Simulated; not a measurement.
## Collinear magnetic orders of V2CoO6

Wanted: the moments of V2CoO6 and the energy of each order that was tried.

Calculated with an electronic-structure code; PBEsol with U = 3.5 eV on Co d and U = 3.2 eV on V d; plane-wave spin-polarised DFT, collinear, default PAW files, self-consistent single point.

### Step 1. The structure

Symmetry: C2/m, No. 12, monoclinic system. Conventional cell: a = 9.258 Å, b = 3.471 Å, c = 6.607 Å, α = 90.00°, β = 110.93°, γ = 90.00°. Nearest to V lie 5 O at 1.68 to 2.09 Å. Nearest to Co lie 6 O at 1.93 to 2.17 Å. O has 3 V at 1.84 to 2.09 Å nearest. Nearest to O lie 1 V at 1.69 Å and 1 Co at 1.93 Å. O has 1 V at 1.68 Å and 2 Co at 2.17 Å nearest. Farther neighbours and most contacts between anions are not listed.

As a file:

```cif
data_structure
_symmetry_space_group_name_H-M 'P 1'
_symmetry_Int_Tables_number 1
_cell_length_a 4.9435
_cell_length_b 4.9435
_cell_length_c 6.6074
_cell_angle_alpha 109.541
_cell_angle_beta 109.541
_cell_angle_gamma 41.104
_cell_volume 99.15
loop_
_atom_site_label
_atom_site_type_symbol
_atom_site_fract_x
_atom_site_fract_y
_atom_site_fract_z
_atom_site_occupancy
V1 V 0.69661 0.69661 0.16112 1
V2 V 0.30339 0.30339 0.83888 1
Co3 Co 0.50000 0.50000 0.50000 1
O4 O 0.80774 0.80774 0.93549 1
O5 O 0.46180 0.46180 0.76874 1
O6 O 0.53820 0.53820 0.23126 1
O7 O 0.19226 0.19226 0.06451 1
O8 O 0.14872 0.14872 0.60708 1
O9 O 0.85128 0.85128 0.39292 1
```

### Step 2. Run 1 (ferro +++)

The first start has every moment pointing the same way.

File input.yaml:

```yaml
crystal:
  lattice:
    - [4.6288819797, -1.7354577796, 0.0]
    - [4.6288819797, 1.7354577796, 0.0]
    - [-2.3602467713, 0.0, 6.1714482421]
  atoms:
    - { symbol: V, position: [0.69660828, 0.69660828, 0.16111729], spin: 2.0 }
    - { symbol: V, position: [0.30339172, 0.30339172, 0.83888271], spin: 2.0 }
    - { symbol: Co, position: [0.5, 0.5, 0.5], spin: 3.0 }
    - { symbol: O, position: [0.80774136, 0.80774136, 0.93549061] }
    - { symbol: O, position: [0.4618023, 0.4618023, 0.76874472] }
    - { symbol: O, position: [0.5381977, 0.5381977, 0.23125528] }
    - { symbol: O, position: [0.19225864, 0.19225864, 0.06450939] }
    - { symbol: O, position: [0.1487239, 0.1487239, 0.60708054] }
    - { symbol: O, position: [0.8512761, 0.8512761, 0.39291946] }
magnetization:
  spin_polarized: true
kpoints:
  mp_grid: { grid: [8, 8, 6] }
hamiltonian:
  xc: pbesol
  hubbard:
    sites: [{ species: Co, l: d, u_eff: 3.5 }, { species: V, l: d, u_eff: 3.2 }]
    projectors: ortho-atomic
scf:
  occupations: { method: fermi_dirac, width: 0.05 }
checkpoint:
  write: ground.run
  compress: false
  write_wavefunctions: false
  write_every: 100000
output:
  write_density: true
  write_potential: true
  elf: true
  volumetric_format: npy
```

Started as:

```console
> dft run input.yaml --threads 4 --pin off --max-ram 15360MiB --backend cpu --events-out ev --progress --plain --runs-dir out
```

Numbers of over 12 decimals in the logs are rounded to 6 here.

The log of the run:

```text
Engine: dft, aarch64-unknown-linux-gnu
Pseudopotentials: kind: paw
Pseudopotential: V, paw, valence charge 13, recommended cutoff 420 eV (normal), V.paw
Pseudopotential: Co, paw, valence charge 17, recommended cutoff 420 eV (normal), Co.paw
Pseudopotential: O, paw, valence charge 6, recommended cutoff 420 eV (normal), O.paw
Functional definition: PBEsol
  exchange = pbesol_x
  correlation = pbesol_c
Crystal: 9 atoms, lattice volume = 99.153 Å³
Basis set: ecut = 420 eV, 1937 PW (Γ)
Bands: 52, of which v1, the nominal top of the filled ones, is band 40 counted from 1 (39 counted from 0)
Symmetry: 4 space group operations
Space group: C2/m (ITA 12), of the structure as read, at distance tolerance 4.6e-5 Å
Magnetic group: BNS 12.58 (UNI 65), of the structure as read, at distance tolerance 4.6e-5 Å
k-points: 114 of 384
Non-local potential: V, projectors of the file, l = 0: 3, l = 1: 2, l = 2: 3, l = 3: 1
Non-local potential: Co, projectors of the file, l = 0: 3, l = 1: 2, l = 2: 3, l = 3: 1
Non-local potential: O, projectors of the file, l = 0: 2, l = 1: 2, l = 2: 1
PAW form: soft (Blöchl's): semilocal exchange-correlation on the pseudo side does not see the compensation charge
PAW frozen core: V, regenerated for the run's functional, and the local potential with it (the file was generated under x = pbe(κ = 0.804, μ = 0.219515), c = pbe(β = 0.066725))
PAW frozen core: Co, regenerated for the run's functional, and the local potential with it (the file was generated under x = pbe(κ = 0.804, μ = 0.219515), c = pbe(β = 0.066725))
PAW frozen core: O, regenerated for the run's functional, and the local potential with it (the file was generated under x = pbe(κ = 0.804, μ = 0.219515), c = pbe(β = 0.066725))
PAW one-centre angular grid: V, 590 points (default); XC on 64 Gauss nodes
PAW one-centre angular grid: Co, 590 points (default); XC on 64 Gauss nodes
PAW one-centre angular grid: O, 110 points (default); XC on 64 Gauss nodes
Initial density: superposition of atomic densities (chi_scale 0.1, normalization cell, long waves kept (reshape's long-wave potential 0.09 eV rms))
Starting moments: Σ|m| = 7 μB on 3 of 9 sites
Initial wavefunctions: pseudopotential atomic-orbital guess
Functional: x = pbesol(κ = 0.804, μ = 0.123457), c = pbesol(β = 0.046)
SCF iter   1: F=—  HF=-14224.962490 eV  |F-HF|=—  |Δ(HF+E_count)|=         —  Δρ=2.33e-1 (↑8.04e-2 ↓2.33e-1)  dr2=6.46e1  dr2_m=1.04e1  M=1.876 μB ∫|m|=3.104 μB  β_m=0.30  ethr=3.10e-3  ⟨swp⟩=6.2  Hψ=42280  notcnv=0  defer=1
preconditioner: auto → Kerker (q_TF=auto, 2.627 Å⁻¹)  [metal: Δε(μ)=0.000 eV  Ē_g=10.314 eV  σ=0.050 eV  W_gap=0.00  n_scr=28 (ndim 8)  ℏωp=27.7 eV  f_vac=0.000  D(μ)=8.31/eV (n_scr^D=90)]
spin=Collinear: Kerker preconditioning applied to the charge; magnetization (m = ρ↑ − ρ↓) channel mixes plain (no charge-response kernel on spin).
SCF iter   2: F=—  HF=-14222.582313 eV  |F-HF|=—  |Δ(HF+E_count)|=    2.38e0  Δρ=2.06e-1 (↑4.72e-2 ↓2.06e-1)  dr2=5.02e1  dr2_m=7.11e0  M=6.505 μB ∫|m|=7.357 μB  β_m=0.30  ethr=3.10e-3  ⟨swp⟩=3.0  Hψ=27418  notcnv=0  defer=994
SCF iter   3: F=—  HF=-14221.250680 eV  |F-HF|=—  |Δ(HF+E_count)|=    1.33e0  Δρ=5.99e-2 (↑5.99e-2 ↓5.24e-2)  dr2=3.73e0  dr2_m=1.96e0  M=3.000 μB ∫|m|=4.397 μB  β_m=0.30  ethr=3.10e-3  ⟨swp⟩=2.5  Hψ=25062  notcnv=0  defer=696
SCF iter   4: F=—  HF=-14221.647657 eV  |F-HF|=—  |Δ(HF+E_count)|=   3.97e-1  Δρ=4.43e-2 (↑3.60e-2 ↓4.43e-2)  dr2=1.38e0  dr2_m=1.06e0  M=3.000 μB ∫|m|=4.382 μB  β_m=0.30  ethr=3.10e-3  ⟨swp⟩=2.0  Hψ=15737  notcnv=0  defer=679
SCF iter   5: F=—  HF=-14222.019955 eV  |F-HF|=—  |Δ(HF+E_count)|=   3.72e-1  Δρ=4.14e-2 (↑1.73e-2 ↓4.14e-2)  dr2=1.98e0  dr2_m=4.68e-1  M=3.392 μB ∫|m|=4.772 μB  β_m=0.30  ethr=1.74e-3  ⟨swp⟩=2.5  Hψ=19450  notcnv=0  defer=679
SCF iter   6: F=—  HF=-14222.281774 eV  |F-HF|=—  |Δ(HF+E_count)|=   2.62e-1  Δρ=2.59e-2 (↑2.59e-2 ↓2.43e-2)  dr2=1.50e-1  dr2_m=5.14e-1  M=3.001 μB ∫|m|=4.229 μB  β_m=0.30  ethr=1.74e-3  ⟨swp⟩=2.0  Hψ=15681  notcnv=0  defer=587
Mixer restart at iter 6: flushing history
spin-set hold released at iteration 6 (site moments contracting): the magnetisation degrees of freedom join the quasi-Newton model from the next iteration; the mixer history was flushed
SCF iter   7: F=—  HF=-14222.604444 eV  |F-HF|=—  |Δ(HF+E_count)|=   3.23e-1  Δρ=1.99e-2 (↑1.81e-2 ↓1.99e-2)  dr2=5.93e-2  dr2_m=2.99e-1  M=3.000 μB ∫|m|=4.132 μB  β_m=0.65  ethr=1.90e-4  ⟨swp⟩=2.3  Hψ=16038  notcnv=0  defer=587
SCF iter   8: F=—  HF=-14223.104001 eV  |F-HF|=—  |Δ(HF+E_count)|=   5.00e-1  Δρ=1.71e-2 (↑1.71e-2 ↓4.74e-3)  dr2=3.53e-1  dr2_m=5.61e-2  M=3.000 μB ∫|m|=3.577 μB  β_m=0.57  ethr=7.51e-5  ⟨swp⟩=2.1  Hψ=23803  notcnv=0  defer=733
SCF iter   9: F=—  HF=-14223.083727 eV  |F-HF|=—  |Δ(HF+E_count)|=   2.03e-2  Δρ=6.63e-3 (↑3.68e-3 ↓6.63e-3)  dr2=1.36e-2  dr2_m=2.06e-2  M=3.000 μB ∫|m|=3.484 μB  β_m=0.79  ethr=7.51e-5  ⟨swp⟩=2.1  Hψ=24474  notcnv=0  defer=809
[...]
SCF 1 converged in 21 iterations: F = -14223.114203 eV  dr2 = 2.04e-8
  greatest PAW one-centre occupation: 1.003 electrons in one spin orbital (limit 2), on the Co atom at site 2 (counted from 0), in its partial waves of l = 1
Symmetry: 2 space group operations
k-points: 196 of 384
Initial density: read from a saved state, or passed on in memory by an earlier SCF of this step, an earlier step, the calling program or the single point that the run made first
Starting moments: Σ|m| = 7 μB on 3 of 9 sites; this step starts from the density that it was given
Initial wavefunctions: those read from a saved state, or passed on in memory by an earlier step or the calling program
[...]
preconditioner: auto → Resta (q_TF=auto, 2.627 Å⁻¹)  ε∞=8.4  [insulator: Δε(μ)=1.667 eV  Ē_g=10.141 eV  σ=0.050 eV  W_gap=1.00  n_scr=28 (ndim 8)  ℏωp=27.7 eV  f_vac=0.062  D(μ)=0.00/eV (n_scr^D=0)  ε∞_Penn≈8.4]
spin=Collinear: Resta preconditioning applied to the charge; magnetization (m = ρ↑ − ρ↓) channel mixes plain (no charge-response kernel on spin).
[...]
SCF iter   6: F=—  HF=-14223.223931 eV  |F-HF|=—  |Δ(HF+E_count)|=   1.53e-5  Δρ=1.31e-5 (↑1.14e-5 ↓1.31e-5)  dr2=2.78e-7  dr2_m=1.69e-8  M=3.000 μB ∫|m|=3.058 μB  ethr=9.28e-9  ⟨swp⟩=1.0  Hψ=57924  notcnv=0
SCF iter   7: F=-14223.223931 eV  HF=-14223.223931 eV  |F-HF|=5.96e-9  |Δ(HF+E_count)|=   2.10e-7  Δρ=1.76e-6 (↑1.76e-6 ↓1.41e-6)  dr2=5.38e-9  dr2_m=2.68e-10  M=3.000 μB ∫|m|=3.058 μB  ethr=1.27e-10  ⟨swp⟩=1.0  Hψ=57852  notcnv=0
SCF iter   8: F=-14223.223931 eV  HF=-14223.223931 eV  |F-HF|=5.92e-9  |Δ(HF+E_count)|=  1.09e-11  Δρ=1.75e-6 (↑1.75e-6 ↓1.41e-6)  dr2=5.37e-9  dr2_m=2.67e-10  M=3.000 μB ∫|m|=3.058 μB  ethr=6.82e-12  ⟨swp⟩=1.0  Hψ=72489  notcnv=0
SCF 2 converged in 8 iterations: F = -14223.223931 eV  dr2 = 5.37e-9
iter 1 solved again at ethr=6.80e-12 eV; its pass at ethr=3.10e-3 eV (dr2=5.37e-9 eV) is discarded
SCF iter   1: F=—  HF=-14223.223931 eV  |F-HF|=—  |Δ(HF+E_count)|=         —  Δρ=1.75e-6 (↑1.75e-6 ↓1.41e-6)  dr2=5.37e-9  dr2_m=2.67e-10  M=3.000 μB ∫|m|=3.058 μB  β_m=0.30  ethr=6.80e-12  ⟨swp⟩=1.7  Hψ=62734  notcnv=0
preconditioner: auto → Resta (q_TF=auto, 2.627 Å⁻¹)  ε∞=8.4  [insulator: Δε(μ)=1.821 eV  Ē_g=10.163 eV  σ=0.050 eV  W_gap=1.00  n_scr=28 (ndim 8)  ℏωp=27.7 eV  f_vac=0.062  D(μ)=0.00/eV (n_scr^D=0)  ε∞_Penn≈8.4]
spin=Collinear: Resta preconditioning applied to the charge; magnetization (m = ρ↑ − ρ↓) channel mixes plain (no charge-response kernel on spin).
SCF iter   2: F=-14223.223931 eV  HF=-14223.223931 eV  |F-HF|=9.31e-10  |Δ(HF+E_count)|=   1.43e-9  Δρ=7.60e-7 (↑6.89e-7 ↓7.60e-7)  dr2=1.47e-9  dr2_m=1.68e-10  M=3.000 μB ∫|m|=3.058 μB  ethr=6.80e-12  ⟨swp⟩=3.9  Hψ=43664  notcnv=0
SCF 3 converged in 2 iterations: F = -14223.223931 eV  dr2 = 1.47e-9
iter 1 solved again at ethr=1.84e-12 eV; its pass at ethr=1.27e-6 eV (dr2=1.46e-9 eV) is discarded
SCF iter   1: F=—  HF=-14223.223931 eV  |F-HF|=—  |Δ(HF+E_count)|=         —  Δρ=7.59e-7 (↑6.83e-7 ↓7.59e-7)  dr2=1.46e-9  dr2_m=1.68e-10  M=3.000 μB ∫|m|=3.058 μB  ethr=1.84e-12  ⟨swp⟩=1.0  Hψ=84114  notcnv=0
spin=Collinear: Resta preconditioning applied to the charge; magnetization (m = ρ↑ − ρ↓) channel mixes plain (no charge-response kernel on spin).
SCF iter   2: F=—  HF=-14223.223931 eV  |F-HF|=—  |Δ(HF+E_count)|=   2.38e-7  Δρ=1.77e-5 (↑1.12e-5 ↓1.77e-5)  dr2=4.85e-7  dr2_m=4.06e-8  M=3.000 μB ∫|m|=3.058 μB  ethr=1.27e-6  ⟨swp⟩=1.0  Hψ=55166  notcnv=0
SCF iter   3: F=-14223.223931 eV  HF=-14223.223931 eV  |F-HF|=2.97e-8  |Δ(HF+E_count)|=   2.19e-7  Δρ=2.11e-6 (↑2.11e-6 ↓1.95e-6)  dr2=3.19e-8  dr2_m=2.58e-10  M=3.000 μB ∫|m|=3.058 μB  ethr=1.27e-10  ⟨swp⟩=1.5  Hψ=43778  notcnv=0
an SCF along what the orbitals of the run's state read of its open shells (or to have them read: on a GPU, or by another smearing), with 2 of the crystal's symmetry operations given up (196 k-points in place of 114), reached no lower state that the run goes on to. This is no proof of a minimum
SCF converged after 2 iterations
Stability not told: the SCF's own minimisation came to no verdict on its close; the lowest value that the minimisation read is 2.1e-2 (residual 1.4e-3): no lower mode is shown, and none is ruled out
Magnetization: 3.0000 μB (41.0000 up, 38.0000 down)
Absolute magnetization: 3.0573 μB (∫|ρ↑−ρ↓|, with the PAW one-centre terms)
Spin contamination: 0.0176 ħ² per cell (⟨S²⟩ above its minimum at these occupations)
Per-site moments (μB) at R_I (Å): [(0.070574, 0.693847), (0.070574, 0.693847), (2.459863, 0.796325), (-0.00220502, 0.760895), (0.020666, 0.696504), (0.020666, 0.696504), (-0.00220502, 0.760895), (0.019058, 0.693847), (0.019058, 0.693847)]
Free energy (F): -14223.223931 eV
Harris-Foulkes:  -14223.223931 eV  (|F-HF|=9.31e-10)
Internal energy: -14223.223931 eV  (E = F + TS)
E sigma→0 (E₀):  -14223.223931 eV
Fermi energy:    8.694160 eV
--- Per-component energies (eV) ---
  E_band       = -992.381180
  E_kinetic    = 2156.410720
  E_local      = -8605.824916  (includes V_loc(G=0)·N_el)
  E_nonlocal   = 653.569865
  E_hartree    = 3489.328652
  E_xc         = -846.741368
  E_vxc        = -1085.616658  (∫ρ·V_xc dr)
  E_hubbard    = 7.671530  (on-site DFT+U / exact-exchange correction)
  E_vhub       = -7.665507  (the Hubbard potential's part of the band-sum identity)
  E_paw        = -4562.014579  (= ΣΔE_a)
  E_vpaw       = -1081.928947  (= ΣTr[D̂ρ^β])
  E_aug_tail   = 0.015147  (compensation charges beyond the density's cutoff)
  E_ewald      = -6516.338486
  E_core_change = 0.699505  (= ΣΔE_core)
  E_smearing   = -0.000000  (= −TS)
  E_closure    = -0.000000  (closes the sum)
  Σ components = -14223.223931   (vs F -14223.223931, Δ=0.00e0)
--- Band table (eV; the first three rows and the last of 392) ---
  k-point 0 ↑: bands = [... 36 lower, 6.1134, 6.2682, 6.4004, 6.7695, 7.1474, 9.8044, 10.1307, 10.5637, ... 8 higher]
  k-point 1 ↑: bands = [... 36 lower, 6.1007, 6.2792, 6.3916, 6.7732, 7.1625, 9.7537, 10.1787, 10.5424, ... 8 higher]
  k-point 2 ↑: bands = [... 36 lower, 6.1134, 6.2341, 6.3810, 6.7973, 7.1801, 9.6764, 10.2502, 10.5177, ... 8 higher]
  k-point 195 ↓: bands = [... 36 lower, 6.6980, 7.1278, 9.8697, 10.0431, 10.3931, 10.4263, 10.8441, 11.2819, ... 8 higher]
Occupation matrices written to <dir>
```

Elapsed: 7.7 min, on 4 threads of Arm Neoverse V2, shared host; peak memory 5.5 GiB.

Site moment by atom:

```
atom  site moment (μB)
  V1              0.07
  V2              0.07
 Co3              2.46
  O4              0.00
  O5              0.02
  O6              0.02
  O7              0.00
  O8              0.02
  O9              0.02
```

The run ends ferromagnetic, with moments up to 2.46 μB; some typed moments fell under 0.15 μB.

Spin density in the ac plane of the conventional cell at fractional y = 0.000, with atoms of V and Co and O within 0.2 Å of it.

Ten even steps from '_' (-0.01 × 1e0 e/Å³) to '@' (8.06 × 1e0 e/Å³), each cell a mean:
```
____________________________________________________
____________________________________________________
____________________________________________________
____________________________________________________
____________________________________________________
____________________________________________________
____________________________________________________
________________________..::..______________________
________________________++@@::______________________
________________________++++..______________________
________________________..__________________________
____________________________________________________
____________________________________________________
____________________________________________________
____________________________________________________
____________________________________________________
____________________________________________________
____________________________________________________
```
Columns run along a (9.3 Å), rows up along c (6.6 Å), edges of the conventional cell, whose origin can differ from the input's. Atoms in or near the plane, at fractional coordinates: V at (0.70, 0.16), V at (0.30, 0.84), Co at (0.50, 0.50), O at (0.81, 0.94), O at (0.46, 0.77), O at (0.54, 0.23), O at (0.19, 0.06), O at (0.15, 0.61), O at (0.85, 0.39).

Valence density in the ac plane of the conventional cell at fractional y = 0.000, with atoms of V and Co and O within 0.2 Å of it. It is the smooth field of the valence electrons, not physical close to the nuclei.

Ten steps, logarithmic in the rise over the least value, from '_' (0 e/Å³) to '@' (41 e/Å³), each cell a mean:
```
____..::--::..::----..______________..--++**++::____
______......::++**++::..::....______..--++++==..____
__________..++####**----====::______..--==--::______
__________::++##**==--++**++::________......________
______..::--====--::==++++==..______________________
____..--====::......--==--::..______________________
__..--++**==::______..::::::::..____________________
__..==++++--..________::++##**--____________________
__..--==--..________..==%%@@##--__________..::::..__
____....____________::++%%%%++..________..--++==::__
____________________..--++==::..______..--++**++::__
______________________....::::::..____..--++++==..__
________________________::==++==::..::--------..____
______________________..--++**++--==++++--::..______
________..::::..______..--++++--==**##**--..________
______::==++==::______..::----::==####++::__________
____..--++**==::________........--++==::..::....____
____..--++++--..________________........--====::____
```
Columns run along a (9.3 Å), rows up along c (6.6 Å), edges of the conventional cell, whose origin can differ from the input's. Atoms in or near the plane, at fractional coordinates: V at (0.70, 0.16), V at (0.30, 0.84), Co at (0.50, 0.50), O at (0.81, 0.94), O at (0.46, 0.77), O at (0.54, 0.23), O at (0.19, 0.06), O at (0.15, 0.61), O at (0.85, 0.39).

(Continued in part 2 of 2.)

[Logs and program files are shortened in this print: banners, set-up blocks, solver, clock and traceback lines can be left out without a mark of their own.]

[Logs are printed without paths, hosts, clocks, repeated set-up lines and the standing remarks that a program may print on its own settings, such as how far it seeks lower states.]

[Hosts, paths, dates, database ids (printed as entryN), source tags and the programs' standing remarks are cut or masked in the printed files.]

[Where a cell is said to come from a database of computed structures, the database is the Materials Project.]
